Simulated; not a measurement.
# From LDA to G0W0: ZnGeN2 (Pna2_1), part 2 of 3

How far does one-shot GW move the LDA gap of ZnGeN2 (Pna2_1)?

LDA, then G0W0 on it, plane waves, PAW. Known limits of the many-body steps: finite bands, screening cutoff and k mesh; no spin-orbit coupling in G0W0; d shells not analysed.

So far. Step 2 (Bands along the symmetry lines): Over mesh and path the gap is 1.838 eV, direct, at k = Γ.

### 3. One-shot GW

G0W0 replaces the xc potential by a self-energy built once from the orbitals of the start. Levels are corrected in the window of bands that the input names, at points of the mesh.

This step: G0W0 on LDA, plane waves, PAW; PAW set soft_1.

File input.yaml:

```yaml
crystal:
  lattice:
    - [5.454, 0.0, 0.0]
    - [0.0, 6.441, 0.0]
    - [0.0, 0.0, 5.194]
  atoms:
    - { symbol: Zn, position: [0.0843486068, 0.6248769667, -0.0005275035] }
    - { symbol: Zn, position: [0.9156513932, 0.3751230333, 0.4994724965] }
    - { symbol: Zn, position: [0.4156513932, 0.1248769667, 0.4994724965] }
    - { symbol: Zn, position: [0.5843486068, 0.8751230333, -0.0005275035] }
    - { symbol: Ge, position: [0.0770975227, 0.1254331051, -0.0002109322] }
    - { symbol: Ge, position: [0.9229024773, 0.8745668949, 0.4997890678] }
    - { symbol: Ge, position: [0.4229024773, 0.6254331051, 0.4997890678] }
    - { symbol: Ge, position: [0.5770975227, 0.3745668949, -0.0002109322] }
    - { symbol: "N", position: [0.0667369332, 0.1109544762, 0.3597355491] }
    - { symbol: "N", position: [0.9332630668, 0.8890455238, 0.8597355491] }
    - { symbol: "N", position: [0.4332630668, 0.6109544762, 0.8597355491] }
    - { symbol: "N", position: [0.5667369332, 0.3890455238, 0.3597355491] }
    - { symbol: "N", position: [0.0967660613, 0.6393794508, 0.3910028866] }
    - { symbol: "N", position: [0.9032339387, 0.3606205492, 0.8910028866] }
    - { symbol: "N", position: [0.4032339387, 0.1393794508, 0.8910028866] }
    - { symbol: "N", position: [0.5967660613, 0.8606205492, 0.3910028866] }
kpoints:
  mp_grid: { grid: [4, 2, 4] }
hamiltonian:
  xc: lda
  pseudopotentials: { kind: paw, paw: { folder: soft_1 }, xc_functional: pbe }
scf:
  occupations: { method: fixed }
gw:
  n_empty_bands: 1000
  ecut_chi: 180.0
  qp_bands: [v4, c4]
  qp_kpoints: band_edges
  screening: { model: contour_deformation }
```

Run with:

```sh
dft run input.yaml --threads 3 --pin off --max-ram 92160MiB --backend cuda --events-out ev --progress --plain --runs-dir out --devices 1 --max-vram 13GiB
```

Numbers of over 12 decimals in the logs are rounded to 6 here.

Log:

```text
GPUs: using 1 of 1 available (devices: 1).
[...]
GPU FFT provider: cuFFT
GPU libraries: cuBLAS 13.8.2, cuFFT 12.4.0, cuSOLVER 12.3.4
Crystal: 16 atoms, lattice volume = 182.461 Å³
Basis set: ecut = 420 eV, 3603 PW (Γ)
Bands: 88, of which v1, the nominal top of the filled ones, is band 72 counted from 1 (71 counted from 0)
Symmetry: 4 space group operations
[...]
k-points: 18 of 32 (time reversal used)
[...]
GPU buffer pool allocated for 64800 grid points (all kernels)
[...]
SCF iter   1: F=—  HF=-32848.884556 eV  |F-HF|=—  |Δ(HF+E_count)|=         —  Δρ=9.73e-2  dr2=1.65e1  ethr=3.10e-3  ⟨swp⟩=4.5  Hψ=5519  notcnv=0  defer=228
[...]
SCF iter  11: F=-32843.973731 eV  HF=-32843.973731 eV  |F-HF|=7.39e-9  |Δ(HF+E_count)|=   4.31e-8  Δρ=2.98e-6  dr2=1.54e-8  ethr=6.94e-11  ⟨swp⟩=1.0  Hψ=3968  notcnv=0
SCF 1 converged in 11 iterations: F = -32843.973731 eV  dr2 = 1.54e-8
[...]
NSCF: frozen V_eff on 18 k-points
the band table was solved once the SCF had ended and its energy, with any forces and stress, was formed, with the checks that follow a solve (5821 applications of the Hamiltonian). They found nothing against the state; the energy, forces and stress were not computed again (output.eigenvalues in the input reference)
[...]
G₀W₀ screening: q 1/18
[... further progress lines ...]
SCF converged after 11 iterations
Free energy (F): -32843.973731 eV
[...]
Internal energy: -32843.973731 eV  (E = F + TS)
E sigma→0 (E₀):  -32843.973731 eV
Fermi energy:    9.339304 eV
[...]
--- Band table (eV; the first three rows and the last of 18) ---
  k-point 0: bands = [... 68 lower, 8.8146, 9.2447, 9.2720, 9.3393, 11.1758, 13.4392, 14.2077, 14.4799, ... 12 higher]
  k-point 1: bands = [... 68 lower, 8.7950, 8.8283, 9.1281, 9.2155, 12.2898, 13.3627, 13.4615, 14.1906, ... 12 higher]
  k-point 2: bands = [... 68 lower, 8.8894, 8.8894, 8.9661, 8.9661, 13.2571, 13.2571, 13.5637, 13.5637, ... 12 higher]
  k-point 17: bands = [... 68 lower, 8.3403, 8.3403, 8.4996, 8.4996, 14.0953, 14.0953, 14.3628, 14.3628, ... 12 higher]
--- G₀W₀: contour deformation, 7 samples at zero and on the imaginary axis and 1 off it, 32 q-points, 1000 empty bands' worth ---
  eigenvalues of the whole cell's RPA ε∞ on this k-mesh (on a slab, of 1 + 4πα/V) = 6.2006, 6.2657, 6.6205; static W/v taken at q = 0 is 0.155169
  gw.qp_kpoints: band_edges: 13 of 18 stored k-points solved, in 1 pass; an edge of the gap read off the rows below is read off those points alone
    valence top: of the k-points left out ik 8 came nearest to being solved in a further pass, in band 72 (counted from 1, as in the quasiparticle table): it holds the edge there only if its correction is more favourable than any solved in that band by at least 0.577 eV; those differ by 0.114 eV
    conduction bottom: of the k-points left out ik 4 came nearest to being solved in a further pass, in band 73 (counted from 1, as in the quasiparticle table): it holds the edge there only if its correction is more favourable than any solved in that band by at least 2.282 eV; those differ by 0.279 eV
    ik  band        ε_KS         Σx   Σc(E_QP)       V_xc       Z   E_QP_lin       E_QP  E_QP is
     0    69      8.8146   -26.1946     3.7612   -21.7181  0.7605     8.0913     8.0993  root
     0    70      9.2447   -25.6949     3.1789   -21.9258  0.7654     8.6497     8.6545  root
     0    71      9.2720   -25.9817     3.3225   -22.0459  0.7647     8.6533     8.6586  root
     0    72      9.3393   -25.8968     3.2064   -22.0964  0.7653     8.7404     8.7452  root
     0    73     11.1758   -11.8588    -3.9459   -16.4303  0.7988    11.8055    11.8015  root
     0    74     13.4392   -11.0113    -4.7179   -16.6039  0.8007    14.3245    14.3138  root
     0    75     14.2077    -9.5533    -4.5419   -14.8294  0.8093    14.9494    14.9418  root
     0    76     14.4799   -11.1969    -5.0199   -17.1390  0.7875    15.4162    15.4020  root
     1    69      8.7950   -25.8903     3.6378   -21.5574  0.7616     8.0926     8.1001  root
     1    70      8.8283   -25.6804     3.6438   -21.3538  0.7608     8.1383     8.1455  root
     1    71      9.1281   -25.9397     3.3870   -21.9219  0.7641     8.4915     8.4972  root
     1    72      9.2155   -25.7956     3.2770   -21.9064  0.7647     8.5981     8.6033  root
     1    73     12.2898   -12.4171    -3.9970   -17.0930  0.7901    12.9742    12.9687  root
     1    74     13.3627   -10.3218    -4.4010   -15.4343  0.8069    14.0807    14.0741  root
     1    75     13.4615   -11.1089    -4.7256   -16.7024  0.7976    14.3401    14.3294  root
     1    76     14.1906    -9.7883    -4.5287   -15.0489  0.8054    14.9301    14.9224  root
     2    69      8.8894   -25.6805     3.5601   -21.4499  0.7620     8.2121     8.2190  root
     2    70      8.8894   -25.6805     3.5601   -21.4499  0.7620     8.2121     8.2190  root
     2    71      8.9661   -25.7322     3.4397   -21.6410  0.7633     8.3083     8.3145  root
     2    72      8.9661   -25.7322     3.4397   -21.6410  0.7633     8.3083     8.3145  root
     2    73     13.2571   -11.2969    -4.6255   -16.7396  0.7921    14.0837    14.0742  root
     2    74     13.2571   -11.2969    -4.6255   -16.7396  0.7921    14.0837    14.0742  root
     2    75     13.5637   -10.0677    -4.4169   -15.1866  0.8063    14.2721    14.2656  root
     2    76     13.5637   -10.0677    -4.4169   -15.1866  0.8063    14.2721    14.2656  root
     3    69      8.7021   -25.6588     3.4418   -21.5528  0.7635     8.0314     8.0381  root
     3    70      8.7021   -25.6588     3.4418   -21.5528  0.7635     8.0314     8.0381  root
     3    71      8.9321   -25.5898     3.4666   -21.4638  0.7627     8.2662     8.2727  root
     3    72      8.9321   -25.5898     3.4666   -21.4638  0.7627     8.2662     8.2727  root
     3    73     13.1639   -12.2231    -4.3529   -17.3565  0.7855    13.9524    13.9444  root
     3    74     13.1639   -12.2231    -4.3529   -17.3565  0.7855    13.9524    13.9444  root
     3    75     14.4176    -8.8419    -4.3315   -13.7891  0.8112    15.0384    15.0333  root
     3    76     14.4176    -8.8419    -4.3315   -13.7891  0.8112    15.0384    15.0333  root
     5    69      8.3992   -25.2315     3.7070   -20.8004  0.7599     7.6664     7.6752  root
     5    70      8.3992   -25.2315     3.7070   -20.8004  0.7599     7.6664     7.6752  root
     5    71      8.8191   -25.5146     3.6638   -21.1678  0.7598     8.1290     8.1363  root
     5    72      8.8191   -25.5146     3.6638   -21.1678  0.7598     8.1290     8.1363  root
     5    73     14.0927   -11.6403    -4.9445   -17.4900  0.7815    15.0111    14.9978  root
     5    74     14.0927   -11.6403    -4.9445   -17.4900  0.7815    15.0111    14.9978  root
     5    75     14.5019   -10.8563    -4.7189   -16.3907  0.7999    15.3272    15.3173  root
     5    76     14.5019   -10.8563    -4.7189   -16.3907  0.7999    15.3272    15.3173  root
[...]
14    73     13.5328   -10.6258    -4.3923   -15.7378  0.8042    14.2592    14.2524  root
    14    74     13.5328   -10.6258    -4.3923   -15.7378  0.8042    14.2592    14.2524  root
    14    75     13.5328   -10.6258    -4.3923   -15.7378  0.8042    14.2592    14.2524  root
    14    76     13.5328   -10.6258    -4.3923   -15.7378  0.8042    14.2592    14.2524  root
    16    69      8.3965   -25.1164     3.6588   -20.7523  0.7597     7.6830     7.6913  root
    16    70      8.5366   -25.4656     3.6181   -21.1498  0.7612     7.8312     7.8390  root
    16    71      8.6474   -25.5042     3.6150   -21.2014  0.7605     7.9522     7.9597  root
    16    72      8.8583   -25.4893     3.6076   -21.2013  0.7610     8.1708     8.1780  root
    16    73     13.8611   -10.8991    -4.7251   -16.4405  0.7931    14.6871    14.6773  root
    16    74     13.9297   -10.8918    -4.7273   -16.4329  0.7929    14.7532    14.7435  root
    16    75     13.9890   -10.7145    -4.6215   -16.1371  0.7962    14.7992    14.7900  root
    16    76     14.2472   -10.4057    -4.6925   -15.8998  0.7936    15.0584    15.0488  root
```

Run time: 3.5 min. Hardware: 1 × NVIDIA H100 80GB HBM3 (shared by 6 runs) with 3 threads of AMD EPYC 7R13 (Zen 3), shared host; peak memory 5.1 GiB.

This step gave:

```yaml
bands_summed: 1072
rpa_eps_infinity_on_this_mesh_eigenvalues: 6.201, 6.266, 6.621
plane_waves_in_the_screening_matrix: 979
q_points_in_the_mesh: 32
g0w0_gap_over_the_corrected_points: 3.056 eV
k_of_the_valence_top: 0, 0, 0
k_of_the_conduction_bottom: 0, 0, 0
starting_gap_on_the_mesh: 1.837 eV
z_at_the_valence_top: 0.7653
z_at_the_conduction_bottom: 0.7988
least_direct_g0w0_gap_over_the_corrected_points: 3.056 eV
```

Over 13 of 18 irreducible mesh points the G0W0 gap is 3.056 eV, direct, at k = Γ. The LDA gap of this run on the mesh is 1.837 eV. The two states that bound the G0W0 gap lie that far apart at the start, so the correction of the gap is 3.056 − 1.837 = +1.219 eV. The start of this run differs from the step before in mesh (4×4×4 and 4×2×4).

Labels follow the order of the start: v1 is the top filled band, c1 the lowest empty one; levels that stay degenerate share a row, the window can cut a multiplet, doubted levels are not marked in this list, bands outside the window were not corrected, and the list may be a part of the corrected levels. Levels before and after the correction, in eV, zero at the valence-band top of each column:

```
           conduction bottom  valence top
Kohn-Sham               1.84         0.00
     G0W0               3.06         0.00
```

```
           level  occupation  energy (eV)
Kohn-Sham   Γ v4           2       -0.525
Kohn-Sham   Γ v3           2       -0.095
Kohn-Sham   Γ v2           2       -0.067
Kohn-Sham   Γ v1           2        0.000
Kohn-Sham   Γ c1           0        1.837
Kohn-Sham   Γ c2           0        4.100
Kohn-Sham   Γ c3           0        4.868
Kohn-Sham   Γ c4           0        5.141
     G0W0   Γ v4           2       -0.646
     G0W0   Γ v3           2       -0.091
     G0W0   Γ v2           2       -0.087
     G0W0   Γ v1           2        0.000
     G0W0   Γ c1           0        3.056
     G0W0   Γ c2           0        5.569
     G0W0   Γ c3           0        6.197
     G0W0   Γ c4           0        6.657
```

The parts of the quasiparticle energy for the two states that bound the G0W0 gap, in eV on the run's own scale (QP = start + Σx + Σc − Vxc, with Σc at the quasiparticle energy):

```
             edge  k  band   start       Σx      Σc      Vxc      Z      QP
      valence top  Γ    72   9.339  −25.897   3.206  −22.096  0.765   8.745
conduction bottom  Γ    73  11.176  −11.859  −3.946  −16.430  0.799  11.802
```

(Continued in part 3 of 3.)

[Paths, hosts, dates, memory and timing lines, banners, echoed tables and standing remarks are left out of the program output.]

[Logs are printed without paths, hosts, clocks, repeated set-up lines and the standing remarks that a program may print on its own settings, such as how far it seeks lower states.]

[Runs of the session that timed out or met a known fault of the program may be left out.]

[Cells called generated may have been cut or substituted from an entry of the Crystallography Open Database or the Materials Project.]

[Hosts, paths, dates, database ids (printed as entryN), source tags and the programs' standing remarks are cut or masked in the printed files.]

[Where an RPA ε∞ is given, it is that of the G0W0 mesh and is not shown converged in it. Names of k-points follow the symmetry that the program found, which can be lower than the space group named. Band edges on a path are those of the sampled points; other points can move an edge, and change direct to indirect where valleys lie close.]

[Hybrid gaps are those of their k-mesh and are not shown converged in it.]
